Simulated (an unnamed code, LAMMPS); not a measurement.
# Glassy 72SiO2-17Al2O3-6BaO-6ZnO (mol %) (116 atoms): geometry optimisation

How does glassy 72SiO2-17Al2O3-6BaO-6ZnO (mol %) (116 atoms) relax, and what do bonds, charges and levels look like afterwards?

Main program and level: unnamed code; Kohn-Sham DFT, RPBE, PAW (set soft_2), plane waves.

## (1) The starting structure

The cell holds 116 atoms: 26 Si, 12 Al, 2 Ba, 2 Zn and 74 O. Cell: a = 11.555 Å, b = 11.555 Å, c = 11.555 Å, α = 90.0°, β = 90.0°, γ = 90.0°. 116 atoms (26 Si, 12 Al, 2 Ba, 2 Zn, 74 O) placed at random at 2.85 g/cm³, melted at 4000 K for 10 ps at fixed volume with the Morse and Coulomb pair potential with partial charges (Pedone, Malavasi, Menziani, Cormack and Segre, J. Phys. Chem. B 110, 11780 (2006)). Quenched from 4000 K to 300 K at 50 K/ps and fixed volume, held 5 ps.

Before any run, some limits are plain. The quench rate of 50 K/ps is many orders above laboratory rates, so the cell is likely richer in defects and strain than a real sample. The network of bonds at the start is that of the classical potential that made the cell. Only the Γ point is sampled, in a cell whose shortest periodic width is 12 Å. The levels lack spin–orbit coupling, which is large for the heavy elements here.

## (2) Single point at the start

The forces at the start show how far the geometry lies from a minimum of this functional.

File input.yaml:

```yaml
crystal:
  lattice:
    - [11.5551, 0.0, 0.0]
    - [0.0, 11.5551, 0.0]
    - [0.0, 0.0, 11.5551]
  atoms:
    - { symbol: Si, position: [0.18469, 0.8577, 0.87679] }
    - { symbol: Si, position: [0.18665, 0.0517, 0.06331] }
    - { symbol: Si, position: [0.20385, 0.10637, 0.31495] }
    - { symbol: Si, position: [0.22875, 0.51542, 0.55267] }
    [... 106 atom lines left out ...]
    - { symbol: O, position: [0.52163, 0.10797, 0.99063] }
    - { symbol: O, position: [0.17192, 0.18716, 0.75035] }
    - { symbol: O, position: [0.96306, 0.08111, 0.86428] }
    - { symbol: O, position: [0.48025, 0.35311, 0.43515] }
    - { symbol: O, position: [0.44657, 0.75604, 0.02697] }
    - { symbol: O, position: [0.24367, 0.98055, 0.63904] }
kpoints:
  mp_grid: { grid: [1, 1, 1] }
hamiltonian:
  xc: rpbe
scf:
  occupations: { method: fixed }
output:
  forces: true
  stress: true
  populations: true
  dos:
    method: { smearing: { sigma: 0.15 } }
    de: 0.1
    projected: { site_lists: { Al: [Al], Ba: [Ba], O: [O], Si: [Si], Zn: [Zn] } }
  eigenvalues: true
```

Run with:

```sh
dft run input.yaml --threads 4 --pin off --max-ram 8192MiB --backend cpu --events-out ev --progress --plain --runs-dir out
```

The job ended after 39 s (4 threads of Arm Neoverse V1, shared host; peak memory 2.2 GiB; 2.4 min of CPU time).

Read from the output:

```yaml
free_energy: -83900.0160 eV
free_energy_per_atom: -723.2760 eV/atom
scf_cycles: 10
pressure: 9.262 GPa
r_m_s_force_component: 1.427 eV/Å
longest_force: 5.335 eV/Å
fermi_energy: 4.343 eV
spacing_of_highest_filled_and_lowest_empty_level: 2.897 eV
spilling_of_the_projection: 0.01196
```

The r.m.s. force component of 1.4 eV/Å and the pressure of 9.3 GPa set the starting point.

Neighbours are counted within 2.12 Å (O-Si), 2.38 Å (O-Al), 3.43 Å (O-Ba), 2.33 Å (O-Zn).

Length of the force by element and coordination:

```
element  coordination  atoms  mean length of the force (eV/Å)  spread  least   most
     Al           all     12                             2.03   0.714  0.946   3.08
     Al             4     10                             2.08   0.739  0.946   3.08
     Al             5      2                             1.82   0.525   1.30   2.34
     Ba           all      2                            0.673  0.0088  0.664  0.682
      O           all     74                             2.02   0.974  0.301   5.33
      O             2     46                             1.91   0.937  0.301   5.33
      O             3     27                             2.23    1.01  0.684   4.75
      O             4      1                             1.55       0   1.55   1.55
     Si           all     26                             3.10    1.03   1.40   5.29
     Zn           all      2                             1.23   0.119   1.11   1.35
     Zn             3      1                             1.11       0   1.11   1.11
     Zn             4      1                             1.35       0   1.35   1.35
```

## (3) Relaxation

The atoms are relaxed in the fixed cell, aiming at the force tolerance of the input.

input.yaml, the sections that differ from step 2:

```yaml
output:
  forces: true
relax:
  f_tol: 0.05
  max_steps: 200
# crystal, kpoints, hamiltonian, scf: as in step 2
```

Wall time 3.9 min (4 threads); peak memory 2 GiB.

The steps of the relaxation:

```
step  energy less that of the first step (eV)  largest force component (eV/Å)
   1                                   0.0000                          4.8718
   2                                  -5.6712                          3.2571
   3                                  -9.6932                          0.9389
   4                                 -10.2208                          0.4564
   5                                 -10.5591                          0.5338
   6                                 -10.7291                          0.3141
   7                                 -10.8352                          0.2372
   8                                 -10.9034                          0.2213
   9                                 -10.9439                          0.2236
  10                                 -10.9651                          0.1508
  11                                 -10.9951                          0.3918
  12                                 -10.9575                          0.2856
  13                                 -11.0230                          0.1057
  14                                 -11.0256                          0.0874
  15                                 -11.0315                          0.0376
```

Relaxation step 12 was tried and not accepted.

The atoms that moved most (Å):

```
atom      dx      dy      dz  length
 O97   0.477  -0.060  -0.249   0.542
Zn41   0.420   0.231   0.230   0.532
 O70  -0.450  -0.225  -0.035   0.504
 O54   0.198  -0.404   0.176   0.483
Zn42   0.301  -0.030   0.372   0.479
 O47  -0.394  -0.239  -0.123   0.477
Si10   0.216  -0.283  -0.083   0.366
 O83   0.303  -0.159   0.055   0.347
```

The relaxation changed the energy by -95.1 meV/atom, and atoms moved by 0.21 Å r.m.s., 0.54 Å at most.

## (4) Local order after relaxation

Bonds before and after, by the cutoffs listed below:

```
pair  bonds before  bonds after  mean before (Å)  mean after (Å)  spread before (Å)  spread after (Å)
O-Si           104          104            1.621           1.641              0.049             0.029
O-Al            50           50            1.795           1.808              0.139             0.088
O-Ba            16           16            2.999           2.889              0.148             0.160
O-Zn             7            5            2.031           1.901              0.081             0.071
```

Density 2.85 g/cm³, 13.30 Å³ an atom.

g(r), total and by pair (bins of 0.2 Å):

```
r (Å)  total   O-O   O-Si  O-Al  O-Ba  O-Zn  Si-Si
 1.50   0.37  0.00   1.28  0.00  0.00  0.00   0.00
 1.70   4.00  0.00  11.06  6.39  0.00  0.00   0.00
 1.90   0.64  0.00   0.00  3.92  0.00  5.73   0.00
 2.10   0.04  0.00   0.00  0.33  0.00  0.00   0.00
 2.30   0.02  0.00   0.00  0.00  0.00  0.77   0.00
 2.50   0.51  1.07   0.00  0.21  0.00  0.70   0.00
 2.70   2.04  4.71   0.00  0.10  3.33  0.00   0.24
 2.90   1.08  1.65   0.33  0.48  2.95  1.49   1.88
 3.10   1.06  0.96   0.43  0.57  1.33  0.00   3.74
 3.30   0.92  0.73   0.91  1.13  0.39  0.39   1.20
 3.50   0.72  0.48   0.87  0.90  0.67  0.35   0.14
 3.70   0.89  0.49   1.24  1.30  0.91  1.51   0.39
 3.90   1.19  0.71   1.69  1.59  0.27  2.74   0.84
 4.10   1.29  0.61   2.37  1.65  0.74  1.24   0.87
 4.30   0.98  0.63   1.34  1.46  0.90  0.88   0.78
 4.50   1.10  1.23   0.93  1.10  1.41  1.62   1.15
 4.70   0.93  1.16   0.65  0.76  0.75  0.57   1.23
 4.90   0.91  1.26   0.56  0.60  1.21  0.87   1.21
 5.10   1.05  1.48   0.65  0.61  2.40  0.79   0.77
 5.30   1.00  1.33   0.59  0.79  1.32  0.74   0.98
 5.50   1.05  1.15   0.79  1.07  0.98  1.10   1.38
 5.70   1.02  0.81   1.16  1.17  0.64  0.89   1.34
```

Bonds by pair of elements; cutoffs follow the first minimum of g(r), held within bounds set by covalent radii, and pairs that aren't listed don't count as bonded:

```
pair A-B  cutoff (Å)  bonds  mean length (Å)  spread (Å)  shortest (Å)  B about A  A about B
    O-Si        2.08    104             1.64       0.029          1.58       1.41          4
    O-Al        2.33     50             1.81       0.088          1.67      0.676       4.17
    O-Ba        3.38     16             2.89        0.16          2.65      0.216          8
    O-Zn         2.2      5             1.90       0.071          1.81      0.068        2.5
```

How many atoms have how many bonded neighbours:

```
element  mean   2   3   4  5  8
     Al  4.17   0   0  10  2  0
     Ba     8   0   0   0  0  2
      O  2.37  47  27   0  0  0
     Si     4   0   0  26  0  0
     Zn   2.5   1   1   0  0  0
```

Bond angles (no mean is given where the spread exceeds 20°):

```
  angle  count  mean (°)  spread (°)
 O-Si-O    156       109         5.9
 O-Al-O     80       108        16.4
 O-Ba-O     56         -           -
Si-O-Si     37       143        15.2
Al-O-Si     34       133        19.6
```

Oxygen atoms by the number of network formers (Si, P, Ge, B, Al, As, Ga) bound to them:

```
network formers bound to O  O atoms  per cent
                         0        0         0
                         1        3       4.1
                         2       62      83.8
                         3        9      12.2
```

Network units: each former by its oxygen neighbours and how many of them bridge to another former:

```
former  O neighbours  bridging O  atoms
    Si             4           3      2
    Si             4           4     24
    Al             4           4     10
    Al             5           4      1
    Al             5           5      1
```

Bond length by coordination (bonds to H left out):

```
element  coordination  atoms  mean bond length (Å)
     Al             4     10                  1.79
     Al             5      2                  1.88
      O             2     47                  1.66
      O             3     27                  1.99
     Zn             2      1                  1.84
     Zn             3      1                  1.94
```

Rings of the network by King's shortest-path rule, up to 12 atoms, one path for each pair of neighbours; H, halogens, alkali and alkaline-earth atoms are left out, and the last column divides by all other atoms, bonded or not:

```
ring size (atoms)  rings  per network atom
                4      4             0.035
                6      7             0.061
                8     12             0.105
               10     24             0.211
               12     32             0.281
```

For some of the pairs, g(r) has its first main peak near 2.7 Å (O-O), 1.6 Å (O-Si), 1.8 Å (O-Al), 2.8 Å (O-Ba), 1.9 Å (O-Zn) and 3.1 Å (Si-Si). Counting bonds as in the table, 83 % of Al atoms have 4, all Ba atoms have 8, 64 % of O atoms have 2 and all Si atoms have 4 bonded neighbours. The O-Si-O angle averages 109° with a spread of 6°. Counting bonds to Si and Al alone, not to Zn, 84 % of the oxygens join two of these atoms and 4 % one; 12 % join three. The commonest Si unit has 4 oxygens, 4 of them shared with other formers (24 of 26 atoms). Rings of 12 atoms are the most common (41 % of those counted); sizes run from 4 to 12, where the search stops.

## (5) Single point at the relaxed geometry

The electronic structure is read at the final geometry, in a run of its own.

File input.yaml:

```yaml
crystal:
  lattice:
    - [11.5551, 0.0, 0.0]
    - [0.0, 11.5551, 0.0]
    - [0.0, 0.0, 11.5551]
  atoms:
    - { symbol: Si, position: [0.18047, 0.8709, 0.87907] }
    - { symbol: Si, position: [0.18107, 0.05597, 0.07025] }
    - { symbol: Si, position: [0.20618, 0.113, 0.31253] }
    - { symbol: Si, position: [0.24628, 0.52101, 0.55617] }
    [... 106 atom lines left out ...]
    - { symbol: O, position: [0.52119, 0.10877, 0.98494] }
    - { symbol: O, position: [0.171, 0.19785, 0.7567] }
    - { symbol: O, position: [0.95135, 0.08968, 0.87857] }
    - { symbol: O, position: [0.47837, 0.34636, 0.43121] }
    - { symbol: O, position: [0.43673, 0.7412, 0.0157] }
    - { symbol: O, position: [0.24035, 0.0007, 0.63551] }
kpoints:
  mp_grid: { grid: [1, 1, 1] }
hamiltonian:
  xc: rpbe
scf:
  occupations: { method: fixed }
output:
  forces: true
  stress: true
  populations: true
  dos:
    method: { smearing: { sigma: 0.08 } }
    de: 0.1
    projected: { site_lists: { Al: [Al], Ba: [Ba], O: [O], Si: [Si], Zn: [Zn] } }
  eigenvalues: true
  write_density: true
  write_potential: true
  volumetric_format: npy
  elf: true
```

Run time: 41 s. Hardware: 4 threads; peak memory 2.2 GiB.

The program notes that the exchange-correlation potential is rough where the density is thin.

The run gave:

| Quantity | Value |
| --- | --- |
| free energy | -83911.0475 eV |
| free energy per atom | -723.3711 eV/atom |
| SCF cycles | 10 |
| pressure | 3.535 GPa |
| r.m.s. force component | 0.00966 eV/Å |
| longest force | 0.04771 eV/Å |
| Fermi energy | 4.17 eV |
| gap (highest filled to lowest empty level) | 3.492 eV |
| spilling of the projection | 0.01195 |

Löwdin charges by element and coordination (they lack the spilled electrons, 0.065 e an atom on average):

```
element  coordination  atoms  mean charge (e)  spread   least    most
     Al           all     12             1.37  0.0368    1.29    1.42
     Al             4     10             1.38  0.0262    1.32    1.42
     Al             5      2             1.31  0.0139    1.29    1.32
     Ba           all      2             1.91  9.0e-4    1.91    1.91
      O           all     74           -0.829  0.0525   -1.05  -0.755
      O             2     47           -0.815  0.0434  -0.957  -0.755
      O             3     27           -0.853   0.058   -1.05  -0.783
     Si           all     26             1.75   0.029    1.71    1.81
     Zn           all      2             1.49  0.0233    1.47    1.52
     Zn             2      1             1.47       0    1.47    1.47
     Zn             3      1             1.52       0    1.52    1.52
```

Density of states as counts of states in windows of 1 eV (from the Fermi level), total and the larger projections:

```
from (eV)  to (eV)  total   O p  Si p  Zn d
      -10       -9   12.4   8.2   0.6   0.0
       -9       -8   16.0  10.9   1.1   0.1
       -8       -7   21.0  14.9   2.1   0.3
       -7       -6   43.7  31.5   6.0   2.5
       -6       -5   54.9  33.3   4.7  12.5
       -5       -4   55.0  43.4   3.7   2.3
       -4       -3   74.6  65.9   2.5   0.9
       -3       -2   86.0  79.9   1.7   0.5
       -2       -1   77.4  73.1   0.9   0.6
       -1        0   19.7  18.7   0.1   0.1
        0        1    0.7   0.7   0.0   0.0
        1        3    0.0   0.0   0.0   0.0
        3        4    2.0   0.1   0.1   0.0
        4        5    3.7   0.4   0.3   0.0
```

The curve was stored every 0.100 eV, coarse against its broadening of 0.08 eV, so these counts are rough.

With fixed occupations the program's Fermi level is the highest filled level; weight inside the gap is the broadening of levels at its edges.

Between -26 and -10 eV lie 165 more states.

The levels nearest the highest filled one (over half full), pooled over k-points and spins:

```
level less the highest filled one (eV)  occupation
                                -0.619           2
                                -0.608           2
                                -0.535           2
                                -0.394           2
                                -0.170           2
                                     0           2
                                  3.49           0
                                  4.34           0
                                  4.97           0
                                  5.12           0
                                  5.28           0
                                  5.30           0
```

Mean Löwdin charges: Al +1.37, Ba +1.91, O -0.83, Si +1.75, Zn +1.49 e (they miss 1.2 % of the electrons, so they add up to more than the cell's charge).

## (6) What came out

| Property | Result |
| --- | --- |
| energy change in the relaxation | -95.1 meV/atom |
| r.m.s. displacement | 0.213 Å |
| largest displacement | 0.542 Å |
| free energy per atom | -723.3711 eV/atom |
| pressure | 3.535 GPa |
| r.m.s. force component | 0.00966 eV/Å |
| gap (highest filled to lowest empty level) | 3.492 eV |
| wall time of the 3 DFT runs | 5.3 min |

In words: Relaxation lowers the energy by 95.1 meV/atom and moves atoms by 0.21 Å r.m.s.; the r.m.s. force component goes from 1.4 to 0.0097 eV/Å, the pressure goes from 9.3 to 3.5 GPa, and the gap from 2.90 to 3.49 eV. By the final cutoffs 2 of 177 bonded pairs parted and 0 joined. First to last step the energy falls by 11.031 eV; the largest move, 0.54 Å, is that of O97, with 1 other atom within 2 % of it. The O-Zn bonds go from 2.031 Å (spread 0.081) to 1.901 Å (spread 0.071), and their number from 7 to 5. Counting bonds as in the table, 83 % of Al atoms have 4, all Ba atoms have 8, 64 % of O atoms have 2 and all Si atoms have 4 bonded neighbours. Counting bonds to Si and Al alone, not to Zn, 84 % of the oxygens join two of these atoms and 4 % one; 12 % join three. Between filled and empty levels lie 3.49 eV (at Γ alone); a semilocal functional tends to put such gaps too low. In a disordered cell it changes from sample to sample, and tail or defect levels can set it.

What to keep in mind: The starting topology of bonds comes from the classical model; in DFT 2 of its 177 bonded pairs passed out of the cutoffs and 0 came within them. The pressure of 3.5 GPa means that a free cell would grow at this level.

[Logs are printed without paths, hosts, clocks, repeated set-up lines and the standing remarks that a program may print on its own settings, such as how far it seeks lower states.]

[Hosts, paths, dates, database ids (printed as entryN), source tags and the programs' standing remarks are cut or masked in the printed files.]
